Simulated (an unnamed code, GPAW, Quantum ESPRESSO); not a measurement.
# Monolayer H-WS2: surface electronic structure, part 4 of 7

Aim: the bands that angle-resolved photoemission would see on monolayer H-WS2, and the vacuum level.

From the literature, measured:
- Spin–orbit splitting, valence band splitting at K: 0.42 eV (k-resolved PEEM (microARPES), EDC fits; transferred single layer on hBN flake, annealed in UHV). “Imaging microscopic electronic contrasts at the interface of single-layer WS2 with oxide and boron nitride substrates”, 2019, arxiv:1903.10400.
- Band energy, valence band maximum at K above the local valence band maximum at Gamma: 0.2 eV (k-resolved PEEM (microARPES), EDC fits; transferred single layer; same offset found on SiO2, TiO2 and hBN; one value quoted for all three substrates (hBN, SiO2, TiO2); bands strongly broadened on the oxides). “Imaging microscopic electronic contrasts at the interface of single-layer WS2 with oxide and boron nitride substrates”, 2019, arxiv:1903.10400.
- Spin–orbit splitting, valence band maximum at K, twist angle 43 deg: 430 meV (nano-ARPES; CVD monolayer flake 2 transferred onto epitaxial graphene; 70 K; Transferred flake on graphene, tensile strain inferred from DFT comparison; splitting varies with twist angle). “Strain and Spin-Orbit Coupling Engineering in Twisted WS2/Graphene Heterobilayer”, 2021, pmc:8625993.

unnamed code, Quantum ESPRESSO 7.5 and GPAW 26.7.0; DFT, PBEsol, plane-wave PAW, default files, scalar-relativistic (the session's first sound run).

So far, gap on the k-mesh (eV): step 2 (bands by layer, PBEsol) 1.99; step 3 (with spin–orbit coupling, PBEsol spin-orbit) 1.64; step 4 (the same cell in Quantum ESPRESSO) 1.99.

## (6) Projected DOS and spectra

Level of this step: DFT, PBEsol, plane waves, ultrasoft GBRV pseudopotentials, scalar-relativistic (Quantum ESPRESSO).

projwfc.x splits the states by atom and shell, which the spectra need, since each shell has its own cross section.

Contents of projwfc.in:

```
&projwfc
  prefix = 'pes'
  outdir = './tmp'
  filpdos = 'pes'
  ngauss = 0
  degauss = 0.00882
  DeltaE = 0.05
  Emin = -28.41
  Emax = 13.59
/
```

On the command line:

```
OMP_NUM_THREADS=1 mpirun -n 8 projwfc.x -in projwfc.in > projwfc.out
```

The log of the run:

```text
[banner, memory and clock lines left out]
Program PROJWFC v.7.5 starts

          URL

     ./tmp/pes.save/

     IMPORTANT: XC functional enforced from input :
     Exchange-correlation= PBESOL
                           (   1   4  10   8   0   0   0)
     Any further DFT definition will be discarded
     Please, verify this is what you really want

     negative rho (up, down):  6.755E-02 0.000E+00

     Gaussian broadening (read from input): ngauss,degauss=   0    0.008820

     Calling projwave ....
     one sub-group per band group will be used

     linear algebra parallelized on   4 procs

  Problem Sizes
  natomwfc =           21
  nx       =           11
  nbnd     =           21
  nkstot   =           19
  npwx     =          571
  nkb      =           62

     Atomic states used for projection
     (read from pseudopotential files):

     state #   1: atom   1 (S  ), wfc  1 (l=0 m= 1)
     state #   2: atom   1 (S  ), wfc  2 (l=1 m= 1)
     state #   3: atom   1 (S  ), wfc  2 (l=1 m= 2)
     state #   4: atom   1 (S  ), wfc  2 (l=1 m= 3)
     state #   5: atom   2 (W  ), wfc  1 (l=0 m= 1)
     state #   6: atom   2 (W  ), wfc  2 (l=1 m= 1)
     state #   7: atom   2 (W  ), wfc  2 (l=1 m= 2)
     state #   8: atom   2 (W  ), wfc  2 (l=1 m= 3)
     state #   9: atom   2 (W  ), wfc  3 (l=2 m= 1)
     state #  10: atom   2 (W  ), wfc  3 (l=2 m= 2)
     state #  11: atom   2 (W  ), wfc  3 (l=2 m= 3)
     state #  12: atom   2 (W  ), wfc  3 (l=2 m= 4)
     state #  13: atom   2 (W  ), wfc  3 (l=2 m= 5)
     state #  14: atom   2 (W  ), wfc  4 (l=0 m= 1)
     state #  15: atom   2 (W  ), wfc  5 (l=1 m= 1)
     state #  16: atom   2 (W  ), wfc  5 (l=1 m= 2)
     state #  17: atom   2 (W  ), wfc  5 (l=1 m= 3)
     state #  18: atom   3 (S  ), wfc  1 (l=0 m= 1)
     state #  19: atom   3 (S  ), wfc  2 (l=1 m= 1)
     state #  20: atom   3 (S  ), wfc  2 (l=1 m= 2)
     state #  21: atom   3 (S  ), wfc  2 (l=1 m= 3)

 k =   0.0000000000  0.0000000000  0.0000000000
==== e(   1) =   -73.80600 eV ====
     psi = 0.970*[#   5]+0.009*[#   2]+0.009*[#  19]+0.007*[#  14]+0.002*[#   9]
          +0.002*[#   1]+0.002*[#  18]
    |psi|^2 = 1.000
==== e(   2) =   -38.09969 eV ====
     psi = 0.974*[#   6]+0.009*[#  15]+0.004*[#   2]+0.004*[#  19]+0.004*[#   1]
          +0.004*[#  18]
    |psi|^2 = 1.000
==== e(   3) =   -37.87573 eV ====
     psi = 0.483*[#   7]+0.483*[#   8]+0.016*[#  16]+0.016*[#  17]
    |psi|^2 = 1.000
==== e(   4) =   -37.87573 eV ====
     psi = 0.483*[#   7]+0.483*[#   8]+0.016*[#  16]+0.016*[#  17]
    |psi|^2 = 1.000
==== e(   5) =   -14.88185 eV ====
     psi = 0.411*[#  14]+0.276*[#  18]+0.276*[#   1]+0.014*[#   5]+0.011*[#   2]
          +0.011*[#  19]
    |psi|^2 = 0.999
==== e(   6) =   -13.18066 eV ====
     psi = 0.423*[#  15]+0.279*[#   1]+0.278*[#  18]+0.018*[#   6]
    |psi|^2 = 0.998
==== e(   7) =    -6.49313 eV ====
     psi = 0.319*[#   9]+0.246*[#  19]+0.246*[#   2]+0.055*[#   1]+0.055*[#  18]
          +0.049*[#  14]+0.015*[#   5]
    |psi|^2 = 0.985
==== e(   8) =    -2.72585 eV ====
     psi = 0.330*[#  12]+0.330*[#  13]+0.082*[#  20]+0.082*[#  21]+0.081*[#   3]
          +0.081*[#   4]+0.001*[#  16]+0.001*[#  17]
    |psi|^2 = 0.989
==== e(   9) =    -2.72585 eV ====
     psi = 0.330*[#  12]+0.330*[#  13]+0.082*[#  20]+0.082*[#  21]+0.081*[#   3]
          +0.081*[#   4]+0.001*[#  16]+0.001*[#  17]
    |psi|^2 = 0.989
==== e(  10) =    -2.16966 eV ====
     psi = 0.489*[#   2]+0.487*[#  19]+0.010*[#  15]+0.007*[#   6]
    |psi|^2 = 0.994
==== e(  11) =    -1.42235 eV ====
     psi = 0.261*[#  10]+0.261*[#  11]+0.116*[#   3]+0.116*[#   4]+0.115*[#  20]
          +0.115*[#  21]
    |psi|^2 = 0.985
==== e(  12) =    -1.42235 eV ====
     psi = 0.261*[#  10]+0.261*[#  11]+0.116*[#   3]+0.116*[#   4]+0.115*[#  20]
          +0.115*[#  21]
    |psi|^2 = 0.985
==== e(  13) =    -0.11554 eV ====
     psi = 0.603*[#   9]+0.175*[#  19]+0.173*[#   2]+0.009*[#   1]+0.008*[#  18]

    |psi|^2 = 0.969
==== e(  14) =     3.14004 eV ====
     psi = 0.219*[#  10]+0.219*[#  11]+0.133*[#   3]+0.133*[#   4]+0.126*[#  20]
          +0.126*[#  21]
    |psi|^2 = 0.956
==== e(  15) =     3.14004 eV ====
     psi = 0.219*[#  10]+0.219*[#  11]+0.133*[#   3]+0.133*[#   4]+0.126*[#  20]
          +0.126*[#  21]
    |psi|^2 = 0.956
==== e(  16) =     3.29913 eV ====
     psi = 0.166*[#  20]+0.166*[#  21]+0.160*[#  12]+0.160*[#  13]+0.158*[#   3]
          +0.158*[#   4]+0.009*[#  16]+0.009*[#  17]
    |psi|^2 = 0.987
[...]
psi = 0.166*[#  20]+0.166*[#  21]+0.160*[#  12]+0.160*[#  13]+0.158*[#   3]
          +0.158*[#   4]+0.009*[#  16]+0.009*[#  17]
[...]
psi = 0.102*[#  14]+0.032*[#   1]+0.032*[#  18]+0.019*[#   9]+0.010*[#   2]
          +0.010*[#  19]
[...]
psi = 0.073*[#  15]+0.024*[#   1]+0.024*[#  18]
[...]
psi = 0.331*[#  14]+0.095*[#  18]+0.094*[#   1]+0.034*[#   2]+0.034*[#  19]
          +0.009*[#   9]
[...]
psi = 0.020*[#  14]+0.010*[#   9]+0.004*[#   1]+0.004*[#  18]+0.002*[#   2]
          +0.002*[#  19]
[...]
k =   0.0000000000  0.0962250449  0.0000000000
[...]
+0.002*[#  14]+0.002*[#   9]
[...]
+0.004*[#  19]
[...]
psi = 0.484*[#   7]+0.484*[#   8]+0.015*[#  16]+0.015*[#  17]
[...]
+0.016*[#   5]+0.010*[#   2]+0.010*[#  19]+0.001*[#   3]+0.001*[#   4]
          +0.001*[#  20]+0.001*[#  21]+0.001*[#   9]
[...]
+0.005*[#  11]
[...]
+0.049*[#  14]+0.013*[#   5]+0.002*[#  12]+0.002*[#  13]
[...]
+0.083*[#   4]+0.018*[#  14]+0.007*[#   1]+0.007*[#  18]+0.002*[#  16]
          +0.002*[#  17]
[...]
+0.086*[#   4]+0.004*[#  16]+0.004*[#  17]
[...]
+0.031*[#   4]+0.031*[#  20]+0.031*[#  21]+0.017*[#  15]+0.003*[#   6]

[...]
+0.117*[#  21]
[...]
+0.100*[#   4]+0.099*[#  20]+0.099*[#  21]+0.004*[#   6]
[...]
+0.008*[#  12]+0.008*[#  13]+0.008*[#  16]+0.008*[#  17]+0.003*[#   3]
          +0.003*[#   4]+0.003*[#  20]+0.003*[#  21]
[...]
+0.132*[#  21]+0.013*[#   2]+0.012*[#  19]+0.010*[#   9]+0.010*[#  14]
          +0.009*[#   1]+0.007*[#  18]+0.001*[#  16]+0.001*[#  17]
[...]
+0.094*[#   4]+0.022*[#  18]+0.020*[#   1]+0.009*[#  15]+0.006*[#  19]
          +0.004*[#   2]
[...]
+0.007*[#   4]+0.007*[#  20]+0.007*[#  21]+0.002*[#   9]
[...]
k =   0.0000000000  0.2886751346  0.0000000000
[...]
+0.002*[#   9]+0.001*[#   1]+0.001*[#  18]
[...]
+0.002*[#   4]+0.002*[#  19]+0.002*[#  20]+0.002*[#  21]
[...]
+0.001*[#   4]+0.001*[#  20]+0.001*[#  21]
[...]
+0.004*[#   8]+0.003*[#   9]
[...]
+0.003*[#   7]+0.003*[#   8]
[...]
+0.130*[#  21]+0.023*[#  16]+0.023*[#  17]
[...]
+0.005*[#  10]+0.005*[#  11]
[...]
+0.014*[#  17]+0.013*[#   1]+0.013*[#  18]+0.012*[#  14]
[...]
+0.008*[#   1]+0.007*[#  18]+0.004*[#  16]+0.004*[#  17]
[...]
+0.104*[#  21]+0.006*[#  16]+0.006*[#  17]
[...]
+0.003*[#  20]+0.003*[#  21]+0.002*[#   5]
[...]
k =   0.0000000000  0.3849001795  0.0000000000
[...]
+0.001*[#  12]+0.001*[#  13]
[...]
+0.002*[#   1]+0.002*[#  18]+0.001*[#   2]+0.001*[#  19]
[...]
+0.005*[#  21]+0.004*[#   9]
[...]
+0.001*[#   2]+0.001*[#  19]
[...]
+0.014*[#   1]+0.003*[#   6]
[...]
+0.006*[#  16]+0.006*[#  17]+0.004*[#   1]+0.004*[#  18]
[...]
+0.008*[#  20]+0.008*[#  21]+0.003*[#  12]+0.003*[#  13]
[...]
psi = 0.043*[#  15]+0.002*[#   1]+0.002*[#  18]
[...]
k =   0.0000000000  0.4811252243  0.0000000000
[...]
+0.006*[#  19]+0.002*[#   1]+0.002*[#  18]+0.001*[#  14]
[...]
+0.008*[#  16]+0.008*[#  17]+0.003*[#   1]+0.003*[#  18]
[...]
+0.004*[#   2]+0.004*[#  19]+0.003*[#  10]+0.003*[#  11]
[...]
k =   0.0000000000 -0.5773502692  0.0000000000
[...]
k =   0.0833333333  0.1443375673  0.0000000000
[...]
psi = 0.484*[#   7]+0.484*[#   8]+0.014*[#  16]+0.014*[#  17]
[...]
+0.054*[#   4]+0.053*[#  20]+0.053*[#  21]+0.029*[#  15]
[...]
k =   0.0833333333  0.2405626121  0.0000000000
[...]
k =   0.0833333333  0.3367876570  0.0000000000
[...]
k =   0.0833333333  0.4330127019  0.0000000000
[...]
k =   0.0833333333  0.5292377467  0.0000000000
[...]
k =   0.1666666667  0.2886751346  0.0000000000
[...]
k =   0.1666666667  0.3849001794  0.0000000000
[...]
k =   0.1666666667  0.4811252243  0.0000000000
[...]
k =   0.1666666667  0.5773502692  0.0000000000
[...]
k =   0.2500000000  0.4330127018  0.0000000000
[...]
+0.003*[#  17]+0.002*[#   1]+0.002*[#  18]+0.002*[#  14]
[...]
+0.002*[#   2]+0.002*[#  19]+0.002*[#   1]+0.002*[#  18]
[...]
+0.005*[#  17]+0.003*[#  14]+0.002*[#   1]+0.002*[#  18]
[...]
+0.005*[#  16]+0.005*[#  17]+0.003*[#   1]+0.003*[#  18]
[...]
+0.017*[#  19]+0.016*[#   5]+0.007*[#   9]
[...]
+0.002*[#   9]+0.001*[#   1]+0.001*[#  18]
[...]
k =   0.2500000000  0.5292377467  0.0000000000
[...]
+0.003*[#  21]+0.002*[#  16]+0.002*[#  17]
[...]
+0.129*[#  21]+0.007*[#  15]+0.004*[#  18]+0.004*[#   1]
[...]
+0.006*[#  18]+0.006*[#   1]
[...]
+0.016*[#  15]+0.002*[#   6]
[...]
+0.007*[#   2]+0.007*[#  19]
[...]
+0.003*[#  16]+0.003*[#  17]
[...]
+0.103*[#   4]+0.001*[#   1]+0.001*[#  18]+0.001*[#  15]
[...]
+0.003*[#   3]+0.003*[#   4]+0.003*[#  20]+0.003*[#  21]
[...]
+0.011*[#   5]+0.006*[#  19]+0.006*[#   2]
[...]
+0.018*[#   3]+0.018*[#   4]+0.018*[#  20]+0.018*[#  21]+0.011*[#   2]
          +0.011*[#  19]+0.005*[#   9]+0.005*[#   1]+0.005*[#  18]+0.004*[#   5]
          +0.001*[#   7]+0.001*[#   8]
[...]
+0.001*[#   1]+0.001*[#  18]
[...]
+0.012*[#  12]+0.012*[#  13]+0.010*[#   2]+0.010*[#  19]+0.004*[#   3]
          +0.004*[#   4]+0.004*[#  20]+0.004*[#  21]+0.002*[#   9]
[...]
k =   0.3333333333  0.5773502691  0.0000000000
[...]
+0.004*[#  18]+0.003*[#  12]+0.003*[#  13]
[...]
+0.003*[#  13]+0.003*[#  20]+0.003*[#  21]
[...]
+0.005*[#  21]
[...]
+0.048*[#  13]+0.008*[#  19]+0.007*[#   2]+0.006*[#   7]+0.006*[#   8]

[...]
+0.002*[#  19]
[...]
+0.134*[#   4]
[...]
+0.159*[#   9]+0.004*[#   5]
[...]
+0.100*[#  17]+0.068*[#  12]+0.068*[#  13]+0.007*[#   7]+0.007*[#   8]

[...]
+0.071*[#  18]+0.013*[#  16]+0.013*[#  17]+0.005*[#   7]+0.005*[#   8]

[...]
+0.009*[#   6]
[...]
+0.050*[#  18]
[...]
psi = 0.358*[#  12]+0.358*[#  13]+0.061*[#   3]+0.061*[#   4]+0.061*[#  20]
          +0.061*[#  21]+0.016*[#  16]+0.016*[#  17]
[...]
==== e(  14) =     2.13316 eV ====
     psi = 0.792*[#   9]+0.101*[#  14]+0.018*[#   3]+0.018*[#   4]+0.018*[#  20]
          +0.018*[#  21]
    |psi|^2 = 0.968
==== e(  15) =     3.35039 eV ====
     psi = 0.225*[#  10]+0.225*[#  11]+0.105*[#  20]+0.105*[#  21]+0.105*[#   3]
          +0.105*[#   4]
    |psi|^2 = 0.871
==== e(  16) =     4.29865 eV ====
     psi = 0.308*[#  12]+0.308*[#  13]+0.157*[#   2]+0.156*[#  19]+0.013*[#   1]
          +0.013*[#  18]+0.004*[#  16]+0.004*[#  17]
    |psi|^2 = 0.964
==== e(  17) =     5.97901 eV ====
     psi = 0.281*[#  10]+0.281*[#  11]+0.155*[#  19]+0.155*[#   2]+0.060*[#  18]
          +0.059*[#   1]
    |psi|^2 = 0.991
==== e(  18) =     6.70317 eV ====
     psi = 0.388*[#  14]+0.049*[#   3]+0.049*[#   4]+0.049*[#  20]+0.049*[#  21]
          +0.029*[#   9]+0.014*[#   5]
    |psi|^2 = 0.628
==== e(  19) =     7.30503 eV ====
     psi = 0.170*[#  16]+0.170*[#  17]+0.042*[#  12]+0.042*[#  13]+0.013*[#   3]
          +0.013*[#   4]+0.013*[#  20]+0.013*[#  21]+0.001*[#   7]+0.001*[#   8]

    |psi|^2 = 0.480
==== e(  20) =     9.40568 eV ====

    |psi|^2 = 0.001
==== e(  21) =    10.67502 eV ====
     psi = 0.214*[#  16]+0.214*[#  17]+0.023*[#  12]+0.023*[#  13]+0.021*[#   1]
          +0.021*[#  18]+0.011*[#   2]+0.011*[#  19]+0.002*[#   7]+0.002*[#   8]

    |psi|^2 = 0.542

Lowdin Charges:

     Atom #   1: total charge =   5.6349, s =  1.5397,
     Atom #   1: total charge =   5.6349, p =  4.0951, pz=  1.4974, px=  1.2989, py=  1.2989,
     Atom #   1: total charge =   5.6349, d =  0.0000, dz2=  0.0000, dxz=  0.0000, dyz=  0.0000, dx2-y2=  0.0000, dxy=  0.0000,
     Atom #   2: total charge =  14.5858, s =  2.4318,
     Atom #   2: total charge =  14.5858, p =  7.2767, pz=  2.4346, px=  2.4210, py=  2.4210,
     Atom #   2: total charge =  14.5858, d =  4.8772, dz2=  1.0791, dxz=  0.9120, dyz=  0.9120, dx2-y2=  0.9871, dxy=  0.9871,
     Atom #   3: total charge =   5.6343, s =  1.5392,
     Atom #   3: total charge =   5.6343, p =  4.0951, pz=  1.4977, px=  1.2987, py=  1.2987,
     Atom #   3: total charge =   5.6343, d =  0.0000, dz2=  0.0000, dxz=  0.0000, dyz=  0.0000, dx2-y2=  0.0000, dxy=  0.0000,
     Spilling Parameter:   0.0056
```

Numbers from this step:

* gap from the DOS mesh: 1.989 eV
* share of occupied states in no projected shell: 0.0078 of the occupied states in the window

The DOS has structure finer than the step of the table below, so its rows give means over 1 eV, whole bins alone (the curve runs from -16.7 to 5.87 eV). Peaks (eV: height): total -4.4: 4.91, -3.6: 4.37, -2.0: 4.32, 2.9: 4.84; S 3p -4.4: 2.65, -3.6: 2.67, -2.0: 3, -1.3: 2.01; W 5d -4.4: 1.36, -0.9: 1.55, 3.0: 2.85, 3.4: 2.29; S 3s -12.4: 3.15, -4.4: 0.464; W 6p -13.6: 0.273, -13.0: 0.680, -12.6: 0.650, -3.6: 0.275.

Table of DOS by E, zero at the valence-band maximum; means over each step; values in states/eV/cell:

```tsv
E (eV)	total	S 3p	W 5d	S 3s	W 6p	W 6s
-16	0	0	0	0	0	0
-15	0.211	0.00590	0.00122	0.110	0.0277	0.0661
-14	0.530	0.0180	0.0138	0.276	0.134	0.0883
-13	2.28	0.0415	0.221	1.47	0.480	0.0607
-12	0.979	0.0114	0.172	0.721	0.0706	0.00412
-11	0	0	0	0	0	0
-10	0	0	0	0	0	0
-9	0	0	0	0	0	0
-8	0	0	0	0	0	0
-7	0.233	0.133	0.0457	0.00910	0.0167	0.0260
-6	2.07	1.16	0.620	0.0663	0.0796	0.129
-5	1.64	0.966	0.421	0.108	0.0852	0.0449
-4	2.59	1.49	0.742	0.149	0.130	0.0586
-3	2.01	1.14	0.718	0.0239	0.0951	0.0126
-2	2.79	1.94	0.622	0.0915	0.103	0.00985
-1	2.15	1.04	0.959	0.0302	0.0799	0.0121
0	0.512	0.152	0.329	0.00472	0.0141	0.00434
1	0	0	0	0	0	0
2	1.09	0.399	0.601	0.0120	0.00579	0.0200
3	3.58	1.09	2.17	0.0868	0.0420	0.0320
4	1.90	0.612	1.03	0.0682	0.0303	0.0155
5	1.60	0.544	0.600	0.0705	0.0131	0.0533
```

(Continued in part 5 of 7.)

[Logs are printed without paths, hosts, clocks, repeated set-up lines and the standing remarks that a program may print on its own settings, such as how far it seeks lower states.]

[Hosts, paths, dates, database ids (printed as entryN), source tags and the programs' standing remarks are cut or masked in the printed files.]

[Maps of the electrostatic potential energy from the unnamed code leave out the sawtooth potential of an applied field or a dipole correction, so their vacuum need not be flat; work functions include it.]
